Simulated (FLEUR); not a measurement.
# Collinear magnetic orders of GdS with FLEUR, part 3 of 3

Wanted: the moments of GdS and the energy of each order that was tried.

FLEUR MaX-R8.1; LDA (VWN) with U = 6.7 eV, J = 0.7 eV on Gd f; all-electron FLAPW, Dirac cores, scalar-relativistic bands.

So far, largest spin moment in the muffin-tin sphere (μB): step 2 (start 1: ferro +) 7.06; step 3 (start 2: antiferro q=(0,0,1/2) +-) 7.14; step 4 (run 3 (antiferro q=(0,1/2,1/2) +-)) 7.09.

### 5. Another try

An input with a fault is tried, to see how the program answers.

Contents of inp.xml:

```
<?xml version="1.0" encoding="UTF-8" standalone="no"?>
<fleurInput fleurInputVersion="0.39">
   <comment>
      GdS
   </comment>
   <calculationSetup>
      <cutoffs Kmax="3.69" Gmax="11.1" GmaxXC="11.1" numbands="0"/>
      <scfLoop itmax="100" minDistance="0.0001" maxIterBroyd="15" imix="Anderson" alpha="0.05" precondParam="0.0" spinf="2.0" sdNocoIR="T"/>
      <coreElectrons ctail="T" frcor="F" kcrel="0" coretail_lmax="0"/>
      <xcFunctional name="vwn" relativisticCorrections="F"/>
      <magnetism jspins="2"/>
      <soc l_soc="F" theta="0.0" phi="0.0" spav="F"/>
      <expertModes spex="0" secvar="F"/>
      <geometryOptimization l_f="F" forcealpha="1.0" forcemix="BFGS" epsdisp="0.00001" epsforce="0.00001"/>
      <ldaU l_linMix="F" mixParam="0.05" spinf="1.0"/>
   </calculationSetup>
   <cell>
      <bzIntegration valenceElectrons="24.0" mode="hist" fermiSmearingEnergy="0.00293995">
         <kPointListSelection listName="default-1"/>
         <xi:include xmlns:xi="http://www.w3.org/2001/XInclude" href="kpts.xml"> </xi:include>
      </bzIntegration>
      <xi:include xmlns:xi="http://www.w3.org/2001/XInclude" href="sym.xml"> </xi:include>
      <bulkLattice scale="1.0">
         <bravaisMatrix>
            <row-1>    0.0000000000000000     5.2829153233779733     5.2829153233779733</row-1>
            <row-2>    5.2829153233779733     0.0000000000000000     5.2829153233779733</row-2>
            <row-3>    5.2829153233779733     5.2829153233779733     0.0000000000000000</row-3>
         </bravaisMatrix>
      </bulkLattice>
   </cell>
   <atomSpecies>
      <species name="Gadolinium7.000" element="Gd" atomicNumber="64">
         <mtSphere radius="2.8" gridPoints="925" logIncrement="0.014"/>
         <atomicCutoffs lmax="10" lnonsphr="8"/>
         <electronConfig flipSpins="F">
            <coreConfig>(1s1/2) (2s1/2) (2p1/2) (2p3/2) (3s1/2) (3p1/2) (3p3/2) (4s1/2) (3d3/2) (3d5/2) (4p1/2) (4p3/2) (4d3/2) (4d5/2)</coreConfig>
            <valenceConfig>(5s1/2) (5p1/2) (5p3/2) (6s1/2) (4f5/2) (4f7/2) (5d3/2) (5d5/2)</valenceConfig>
            <stateOccupation state="(4f5/2)" spinUp="2.5" spinDown="0.5"/>
            <stateOccupation state="(4f7/2)" spinUp="4.0" spinDown="0.0"/>
            <stateOccupation state="(5d3/2)" spinUp="0.4" spinDown="0.0"/>
            <stateOccupation state="(5d5/2)" spinUp="0.6" spinDown="0.0"/>
         </electronConfig>
         <energyParameters s="6" p="6" d="5" f="4"/>
         <ldaU l="3" U="6.7" J="0.7" l_amf="F"/>
         <lo type="SCLO" l="0" n="5" eDeriv="0"/>
         <lo type="SCLO" l="1" n="5" eDeriv="0"/>
      </species>
      <species name="Sulfur (S)" element="S" atomicNumber="16">
         <mtSphere radius="2.03" gridPoints="671" logIncrement="0.017"/>
         <atomicCutoffs lmax="8" lnonsphr="6"/>
         <electronConfig flipSpins="F">
            <coreConfig>(1s1/2) (2s1/2) (2p1/2) (2p3/2)</coreConfig>
            <valenceConfig>(3s1/2) (3p1/2) (3p3/2)</valenceConfig>
            <stateOccupation state="(3p1/2)" spinUp="0.666667" spinDown="0.666667"/>
            <stateOccupation state="(3p3/2)" spinUp="1.333333" spinDown="1.333333"/>
         </electronConfig>
         <energyParameters s="3" p="3" d="3" f="4"/>
      </species>
   </atomSpecies>
   <atomGroups>
      <atomGroup species="Gadolinium7.000">
         <relPos label="                   1">.0000000000 .0000000000 .0000000000</relPos>
         <force calculate="T" relaxXYZ="TTT"/>
      </atomGroup>
      <atomGroup species="Sulfur (S)">
         <relPos label="                   2">1.000/2.000 1.000/2.000 1.000/2.000</relPos>
         <force calculate="T" relaxXYZ="TTT"/>
      </atomGroup>
   </atomGroups>
   <output dos="F" band="F" slice="F">
      <bandDOS minEnergy="-.5*Htr" maxEnergy="0.5*Htr" sigma="0.015" storeEVData="T"/>
      <plotting iplot="0" polar="F">
         <plot TwoD="T" vec1="  1.0  0.0  0.0" vec2="  0.0  1.0  0.0" vec3="  0.0  0.0  1.0" zero="  0.0  0.0  0.0" file="plot"/>
      </plotting>
      <moessbauerParams electricFieldGradient="F" isomerShift="F" coreHyperfine="F" valenceHyperfine="F"/>
   </output>
</fleurInput>
```

Contents of crystal.txt:

```
GdS
&input film=F cartesian=F /
0.00000000000  2.79559839630  2.79559839630
2.79559839630  0.00000000000  2.79559839630
2.79559839630  2.79559839630  0.00000000000
1.8897261246
1.0 1.0 1.0

2
64 0.00000000000  0.00000000000  0.00000000000 : 7.000
16 0.50000000000  0.50000000000  0.50000000000

&kpt div1=1 div2=1 div3=1 gamma=T /
```

Run with:

```console
$ OMP_NUM_THREADS=1 inpgen -f crystal.txt > inpgen.log  # inp.xml is then edited as shown
$ OMP_NUM_THREADS=4 fleur_MPI > fleur.log
```

What it wrote:

```text
[banner, memory and clock lines left out]
Welcome to FLEUR        (www.flapw.de)
      MaX-Release 8.1          (www.max-centre.eu)

 ========== k-point set info ==========
 Selected k-point list: default-1
 k-point list type: mesh
 1 x 1 x 1
 Number of k points: 1

 [... set-up left out ...]
 Iteration:     1   Distance:      24.21877204 me/bohr^3
 Iteration:     2   Distance:      22.94104731 me/bohr^3
 Iteration:     3   Distance:      14.00125302 me/bohr^3
 Iteration:     4   Distance:      31.73471496 me/bohr^3
 Iteration:     5   Distance:      38.05477415 me/bohr^3
 Invalid elements in DFT+U matrix after mixing:
 Reset of history
 Iteration:     6   Distance:      45.79339463 me/bohr^3
 Iteration:     7   Distance:      14.67715186 me/bohr^3
 Iteration:     8   Distance:       6.45759394 me/bohr^3
 Iteration:     9   Distance:       4.50140038 me/bohr^3
 Iteration:    10   Distance:       2.43603978 me/bohr^3
 Iteration:    11   Distance:       2.61035527 me/bohr^3
 Iteration:    12   Distance:       0.85866052 me/bohr^3
 Iteration:    13   Distance:       0.73450540 me/bohr^3
 Iteration:    14   Distance:       0.24955147 me/bohr^3
[... lines left out ...]
 Iteration:    18   Distance:       0.01203818 me/bohr^3
 Invalid elements in DFT+U matrix after mixing:
 Reset of history
 Iteration:    19   Distance:       0.00140921 me/bohr^3
 Iteration:    20   Distance:       0.00139517 me/bohr^3
 Iteration:    21   Distance:       0.00124450 me/bohr^3
 Iteration:    22   Distance:       0.00072518 me/bohr^3
 Iteration:    23   Distance:       0.00012848 me/bohr^3
 Iteration:    24   Distance:       0.00001760 me/bohr^3

 ********************************************************************
 Run finished successfully
 Stop message:
   all done
 ********************************************************************

--- out.xml (last complete iteration) ---
<iteration numberForCurrentRun="   24" overallNumber="   24">
         [... left out ...]
         <bandgap value="0.0000000000" units="eV"/>
         <sumValenceSingleParticleEnergies value="-2.7684291626" units="Htr"/>
         <FermiEnergy value="0.3426456945" units="Htr"/>
         [... left out ...]
         <magneticMomentsInMTSpheres units="muBohr">
            <globalMagMoment atomType="1" vec="0.00000   0.00000   7.31241"/>
            <globalMagMoment atomType="2" vec="0.00000   0.00000   0.16229"/>
         </magneticMomentsInMTSpheres>
         [... left out ...]
         <totalEnergy value="   -11670.7885805238" units="Htr">
            <sumOfEigenvalues value="    -7153.9747437820">
               <coreElectrons value="-7151.2063146194"/>
               <valenceElectrons value="-2.7684291626"/>
            </sumOfEigenvalues>
         [... left out ...]
            <freeEnergy value="-11670.7941944833"/>
            <extrapolationTo0K value="-11670.7913875035"/>
         </totalEnergy>
         [... left out ...]
         <ldaUDensityMatrixConvergence>
            <distance spin="1" distance="0.000000"/>
            <distance spin="2" distance="0.000000"/>
         </ldaUDensityMatrixConvergence>
         <densityConvergence units="me/bohr^3">
            <chargeDensity spin="1" distance="0.0000109781"/>
            <chargeDensity spin="2" distance="0.0000080190"/>
            <overallChargeDensity distance="0.0000176004"/>
            <spinDensity distance="0.0000077377"/>
         </densityConvergence>
      </iteration>
```

Run time: 10 s. Hardware: 1 MPI rank of Arm Neoverse V1, shared host; peak memory 0.1 GiB.

The run converged, but its input is faulty, so its numbers are not to be trusted.

The fault in the input: one k-point for a small cell.

Side by side:

```tsv
quantity	this run	first run	difference
largest moment (μB)	7.3124	7.0626	0.250
magnetization (μB)	8	7.086	0.914
free energy (eV)	-317578.49	-317589.20	10.7
```

One result that differs is the magnetization, 8 μB against 7.09 μB.

A single point can't sample the zone of a small cell; the mesh must follow the cell's size.

### 6. Ranking

Free energies are divided by the number of seeded atoms, so that cells of unlike size compare. Wavevectors q in the names are fractions of the primitive cell's reciprocal vectors.

Orders:

```tsv
start	final state	typed order kept	energy over the lowest (meV a seeded atom)	largest sphere moment (μB)	net moment (μB a primitive cell)	mesh matched	CPU time (s)
ferro +	ferromagnetic	yes	23.67	7.063	7.086	yes	29.26
antiferro q=(0,0,1/2) +-	antiferromagnetic	yes	0	7.138	0	yes	160.9
antiferro q=(0,1/2,1/2) +-	antiferromagnetic	yes	15.44	7.091	0	yes	185.3
```

### 7. Spin–orbit coupling, moments along [001]

Spin–orbit coupling ties the spins to the lattice and lets orbital moments form.

A new self-consistent run of the start antiferro q=(0,0,1/2) +-, with the moments along z. Here n_mmp_mat seeds f states of whole m by Hund's three rules. The k list default-1 (kpts.xml, not shown) is a Γ-centred 6×6×3 mesh.

Contents of inp.xml:

```
<?xml version="1.0" encoding="UTF-8" standalone="no"?>
<fleurInput fleurInputVersion="0.39">
   <comment>
      GdS
   </comment>
   <calculationSetup>
      <cutoffs Kmax="3.69" Gmax="11.1" GmaxXC="11.1" numbands="128"/>
      <scfLoop itmax="130" minDistance="0.0001" maxIterBroyd="15" imix="Anderson" alpha="0.05" precondParam="0.0" spinf="2.0" sdNocoIR="T"/>
      <coreElectrons ctail="T" frcor="F" kcrel="0" coretail_lmax="0"/>
      <xcFunctional name="vwn" relativisticCorrections="F"/>
      <magnetism jspins="2"/>
      <soc l_soc="T" theta="0.0" phi="0.0" spav="F"/>
      <expertModes spex="0" secvar="F"/>
      <geometryOptimization l_f="F" forcealpha="1.0" forcemix="BFGS" epsdisp="0.00001" epsforce="0.00001"/>
      <ldaU l_linMix="F" mixParam="0.05" spinf="1.0"/>
   </calculationSetup>
   <cell>
      <bzIntegration valenceElectrons="48.0" mode="hist" fermiSmearingEnergy="0.00293995">
         <kPointListSelection listName="default-1"/>
         <xi:include xmlns:xi="http://www.w3.org/2001/XInclude" href="kpts.xml"> </xi:include>
      </bzIntegration>
      <xi:include xmlns:xi="http://www.w3.org/2001/XInclude" href="sym.xml"> </xi:include>
      <bulkLattice scale="1.0">
         <bravaisMatrix>
            <row-1>    0.0000000000000000     5.2829153233779733     5.2829153233779733</row-1>
            <row-2>    5.2829153233779733     0.0000000000000000     5.2829153233779733</row-2>
            <row-3>   10.5658306467559466    10.5658306467559466     0.0000000000000000</row-3>
         </bravaisMatrix>
      </bulkLattice>
   </cell>
   <atomSpecies>
      <species name="Gadolinium7.000" element="Gd" atomicNumber="64">
         <mtSphere radius="2.8" gridPoints="925" logIncrement="0.014"/>
         <atomicCutoffs lmax="10" lnonsphr="8"/>
         <electronConfig flipSpins="F">
            <coreConfig>(1s1/2) (2s1/2) (2p1/2) (2p3/2) (3s1/2) (3p1/2) (3p3/2) (4s1/2) (3d3/2) (3d5/2) (4p1/2) (4p3/2) (4d3/2) (4d5/2)</coreConfig>
            <valenceConfig>(5s1/2) (5p1/2) (5p3/2) (6s1/2) (4f5/2) (4f7/2) (5d3/2) (5d5/2)</valenceConfig>
            <stateOccupation state="(4f5/2)" spinUp="2.5" spinDown="0.5"/>
            <stateOccupation state="(4f7/2)" spinUp="4.0" spinDown="0.0"/>
            <stateOccupation state="(5d3/2)" spinUp="0.4" spinDown="0.0"/>
            <stateOccupation state="(5d5/2)" spinUp="0.6" spinDown="0.0"/>
         </electronConfig>
         <energyParameters s="6" p="6" d="5" f="4"/>
         <ldaU l="3" U="6.7" J="0.7" l_amf="F"/>
         <lo type="SCLO" l="0" n="5" eDeriv="0"/>
         <lo type="SCLO" l="1" n="5" eDeriv="0"/>
      </species>
      <species name="Gadolinium-7.000" element="Gd" atomicNumber="64">
         <mtSphere radius="2.8" gridPoints="925" logIncrement="0.014"/>
         <atomicCutoffs lmax="10" lnonsphr="8"/>
         <electronConfig flipSpins="F">
            <coreConfig>(1s1/2) (2s1/2) (2p1/2) (2p3/2) (3s1/2) (3p1/2) (3p3/2) (4s1/2) (3d3/2) (3d5/2) (4p1/2) (4p3/2) (4d3/2) (4d5/2)</coreConfig>
            <valenceConfig>(5s1/2) (5p1/2) (5p3/2) (6s1/2) (4f5/2) (4f7/2) (5d3/2) (5d5/2)</valenceConfig>
            <stateOccupation state="(4f5/2)" spinUp="0.5" spinDown="2.5"/>
            <stateOccupation state="(4f7/2)" spinUp="0.0" spinDown="4.0"/>
            <stateOccupation state="(5d3/2)" spinUp="0.0" spinDown="0.4"/>
            <stateOccupation state="(5d5/2)" spinUp="0.0" spinDown="0.6"/>
         </electronConfig>
         <energyParameters s="6" p="6" d="5" f="4"/>
         <ldaU l="3" U="6.7" J="0.7" l_amf="F"/>
         <lo type="SCLO" l="0" n="5" eDeriv="0"/>
         <lo type="SCLO" l="1" n="5" eDeriv="0"/>
      </species>
      <species name="Sulfur (S)" element="S" atomicNumber="16">
         <mtSphere radius="2.03" gridPoints="671" logIncrement="0.017"/>
         <atomicCutoffs lmax="8" lnonsphr="6"/>
         <electronConfig flipSpins="F">
            <coreConfig>(1s1/2) (2s1/2) (2p1/2) (2p3/2)</coreConfig>
            <valenceConfig>(3s1/2) (3p1/2) (3p3/2)</valenceConfig>
            <stateOccupation state="(3p1/2)" spinUp="0.666667" spinDown="0.666667"/>
            <stateOccupation state="(3p3/2)" spinUp="1.333333" spinDown="1.333333"/>
         </electronConfig>
         <energyParameters s="3" p="3" d="3" f="4"/>
      </species>
   </atomSpecies>
   <atomGroups>
      <atomGroup species="Gadolinium7.000">
         <relPos label="                   1">.0000000000 .0000000000 .0000000000</relPos>
         <force calculate="T" relaxXYZ="TTT"/>
      </atomGroup>
      <atomGroup species="Gadolinium-7.000">
         <relPos label="                   2">.0000000000 .0000000000 1.000/2.000</relPos>
         <force calculate="T" relaxXYZ="TTT"/>
      </atomGroup>
      <atomGroup species="Sulfur (S)">
         <relPos label="                   3">1.000/2.000 1.000/2.000 1.000/4.000</relPos>
         <relPos label="                   4">1.000/2.000 1.000/2.000 -1.000/4.000</relPos>
         <force calculate="T" relaxXYZ="TTT"/>
      </atomGroup>
   </atomGroups>
   <output dos="F" band="F" slice="F">
      <bandDOS minEnergy="-.5*Htr" maxEnergy="0.5*Htr" sigma="0.015" storeEVData="T"/>
      <plotting iplot="0" polar="F">
         <plot TwoD="T" vec1="  1.0  0.0  0.0" vec2="  0.0  1.0  0.0" vec3="  0.0  0.0  1.0" zero="  0.0  0.0  0.0" file="plot"/>
      </plotting>
      <moessbauerParams electricFieldGradient="F" isomerShift="F" coreHyperfine="F" valenceHyperfine="F"/>
   </output>
</fleurInput>
```

Contents of crystal.txt:

```
GdS
&input film=F cartesian=F /
0.00000000000  2.79559839630  2.79559839630
2.79559839630  0.00000000000  2.79559839630
5.59119679260  5.59119679260  0.00000000000
1.8897261246
1.0 1.0 1.0

4
64 0.00000000000  0.00000000000  0.00000000000 : 7.000
64 0.00000000000  0.00000000000  0.50000000000 : -7.000
16 0.50000000000  0.50000000000  0.25000000000
16 0.50000000000  0.50000000000  0.75000000000

&soc 0.0000000 0.0000000 /
&kpt div1=6 div2=6 div3=3 gamma=T /
```

Run with:

```console
$ OMP_NUM_THREADS=1 inpgen -f crystal.txt > inpgen.log  # inp.xml is then edited as shown
$ OMP_NUM_THREADS=1 mpirun -n 4 fleur_MPI > fleur.log
```

What it wrote:

```text
[banner, memory and clock lines left out]
Welcome to FLEUR        (www.flapw.de)
      MaX-Release 8.1          (www.max-centre.eu)

 ========== k-point set info ==========
 Selected k-point list: default-1
 k-point list type: mesh
 6 x 6 x 3
 Number of k points: 56

 [... set-up left out ...]
 Iteration:     1   Distance:      23.10137972 me/bohr^3
 Iteration:     2   Distance:      22.07698495 me/bohr^3
 Iteration:     3   Distance:       7.13009698 me/bohr^3
 Iteration:     4   Distance:       3.83328325 me/bohr^3
 Iteration:     5   Distance:       1.34830681 me/bohr^3
 Iteration:     6   Distance:       0.29545522 me/bohr^3
 Iteration:     7   Distance:       0.20678755 me/bohr^3
 Iteration:     8   Distance:       0.06591341 me/bohr^3
 Iteration:     9   Distance:       0.04695255 me/bohr^3
 Iteration:    10   Distance:       0.00737574 me/bohr^3
 Iteration:    11   Distance:       0.00295520 me/bohr^3
 Iteration:    12   Distance:       0.00218251 me/bohr^3
 Iteration:    13   Distance:       0.00028707 me/bohr^3
 Iteration:    14   Distance:       0.00021040 me/bohr^3
 Iteration:    15   Distance:       0.00016803 me/bohr^3
 Iteration:    16   Distance:       0.00016118 me/bohr^3
 Iteration:    17   Distance:       0.00008251 me/bohr^3

 ********************************************************************
 Run finished successfully
 Stop message:
   all done
 ********************************************************************

--- out.xml (last complete iteration) ---
<iteration numberForCurrentRun="   17" overallNumber="   17">
         [... left out ...]
         <bandgap value="0.0000048716" units="eV"/>
         <sumValenceSingleParticleEnergies value="-7.4312136528" units="Htr"/>
         <FermiEnergy value="0.3713650361" units="Htr"/>
         [... left out ...]
         <magneticMomentsInMTSpheres units="muBohr">
            <globalMagMoment atomType="1" vec="0.00000   0.00000   7.12754"/>
            <globalMagMoment atomType="2" vec="0.00000   0.00000  -7.12754"/>
            <globalMagMoment atomType="3" vec="0.00000   0.00000   0.00000"/>
         </magneticMomentsInMTSpheres>
         <orbitalMomentsInMTSpheres units="muBohr">
            <globalMagMoment atomType="1" vec="-0.00078  -0.00078  -0.00637"/>
            <globalMagMoment atomType="2" vec="0.00078   0.00078   0.00637"/>
            <globalMagMoment atomType="3" vec="0.00000   0.00000   0.00000"/>
         </orbitalMomentsInMTSpheres>
         [... left out ...]
         <totalEnergy value="   -23342.4028420479" units="Htr">
            <sumOfEigenvalues value="   -14315.2789262634">
               <coreElectrons value="-14307.8477126105"/>
               <valenceElectrons value="-7.4312136528"/>
            </sumOfEigenvalues>
         [... left out ...]
            <freeEnergy value="-23342.4035461824"/>
            <extrapolationTo0K value="-23342.4031941151"/>
         </totalEnergy>
         [... left out ...]
         <ldaUDensityMatrixConvergence>
            <distance spin="1" distance="0.000003"/>
            <distance spin="2" distance="0.000002"/>
         </ldaUDensityMatrixConvergence>
         <densityConvergence units="me/bohr^3">
            <chargeDensity spin="1" distance="0.0000664530"/>
            <chargeDensity spin="2" distance="0.0000420189"/>
            <overallChargeDensity distance="0.0000745299"/>
            <spinDensity distance="0.0000825134"/>
         </densityConvergence>
      </iteration>
```

Wall time 4 min (4 MPI ranks); peak memory 0.8 GiB; 16 min of CPU time.

Spin moment in the muffin-tin sphere by atom:

```tsv
atom	spin moment in the muffin-tin sphere (μB)
Gd1	7.13
Gd2	-7.13
S3	0.00
S4	0.00
```

This step gave:

```
free energy                                                       : -635179.1588 eV
program's band gap on this mesh (in a metal only a level spacing) : 4.87e-6 eV
magnetization                                                     : 0 μB
final state                                                       : antiferromagnetic
orbital moment along the spin                                     : -0.00637 μB
```

Orbital moment in the sphere, along the spin axis by atom:

```tsv
atom	orbital moment in the sphere, along the spin axis (μB)
Gd1	-0.0064
Gd2	0.0064
S3	0.0000
S4	0.0000
```

### 8. Results

| Quantity | Value |
| --- | --- |
| lowest state found | antiferromagnetic (typed antiferro q=(0,0,1/2) +-) |
| largest site spin moment | 7.14 μB |
| next finished state | antiferromagnetic, 15.4 meV a seeded atom higher |
| orbital moment on the atom of largest spin, along its spin (spin–orbit run) | -0.00637 μB |
| spin plus orbital moment | Gd 7.12 μB |

The lowest state found is antiferromagnetic, reached from the start antiferro q=(0,0,1/2) +-, with moments up to 7.14 μB. The next finished state costs 15 meV a seeded atom. The shell is near half filling, where Hund's rules give no orbital moment. This is the lowest of 3 finished starts, no proof of the ground state. The f shell is half filled, so the spin-only picture is fair.

[Logs and program files are shortened in this print: banners, set-up blocks, solver, clock and traceback lines can be left out without a mark of their own.]

[Logs are printed without paths, hosts, clocks, repeated set-up lines and the standing remarks that a program may print on its own settings, such as how far it seeks lower states.]

[Hosts, paths, dates, database ids (printed as entryN), source tags and the programs' standing remarks are cut or masked in the printed files.]

[Where a cell is said to come from a database of computed structures, the database is the Materials Project.]
